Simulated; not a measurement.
## VCl2O: which magnetic order is lowest: cost of one run

LDA; plane-wave spin-polarised DFT, collinear, default PAW files, self-consistent single point. The cell holds 8 atoms.

The cell is doubled to 8 atoms to hold this order.

File input.yaml:

```yaml
crystal:
  lattice:
    - [-1.758944, 1.82108, 6.544549]
    - [3.517888, -3.64216, 13.089098]
    - [1.758944, 1.82108, -6.544549]
  atoms:
    - { symbol: V, position: [0.5, 0.0, 0.5], spin: 2.0 }
    - { symbol: V, position: [0.5, 0.5, 0.5], spin: -2.0 }
    - { symbol: Cl, position: [0.627182, 0.313591, 0.0] }
    - { symbol: Cl, position: [0.627182, 0.813591, 0.0] }
    - { symbol: Cl, position: [0.372818, 0.186409, 0.0] }
    - { symbol: Cl, position: [0.372818, 0.686409, 0.0] }
    - { symbol: O, position: [0.0, 0.0, 0.0] }
    - { symbol: O, position: [0.0, 0.5, 0.0] }
magnetization:
  spin_polarized: true
kpoints:
  mp_grid: { grid: [12, 6, 12] }
hamiltonian:
  xc: lda
scf:
  occupations: { method: fermi_dirac, width: 0.1 }
checkpoint:
  write: ground.run
  compress: false
  write_wavefunctions: false
  write_every: 100000
```

On the command line:

```bash
$ dft run input.yaml --threads 2 --pin off --max-ram 5120MiB --backend cpu --events-out ev --progress --plain --runs-dir out
```

The cutoff in use is 420 eV. For reference, a run of the same kind (4 atoms, 280 k-points, 22 bands, 1,639 plane waves and two spins; 13 SCF cycles) took 34 s and 0.9 GiB on the same hardware.

What time and memory should one allow on 2 threads of Arm Neoverse V1, shared host?

A cutoff of 420 eV is a sphere of radius 10.5 Å⁻¹, so a cell of 168 Å³ holds about V·G³/6π² = 3,278 plane waves. Symmetry cuts the 12×6×12 mesh from 864 to 242 points. The run has 242 k-points, 43 bands, 3,269 plane waves and two spins. Taking the work of a cycle as k-points × spins × bands × plane waves, that is 3.4 times the reference, or 1.9 min at the reference's 13 cycles. The run needed as many. One copy of the wavefunctions takes 1 GiB at 16 bytes a coefficient, against 0.3 GiB in the reference; grids, projectors and work arrays come on top. Measured: about 88 s, with a peak of 1.9 GiB. The run was quicker than this simple count says.

[Logs and program files are shortened in this print: banners, set-up blocks, solver, clock and traceback lines can be left out without a mark of their own.]

[Logs are printed without paths, hosts, clocks, repeated set-up lines and the standing remarks that a program may print on its own settings, such as how far it seeks lower states.]

[Hosts, paths, dates, database ids (printed as entryN), source tags and the programs' standing remarks are cut or masked in the printed files.]

[Where a cell is said to come from a database of computed structures, the database is the Materials Project.]
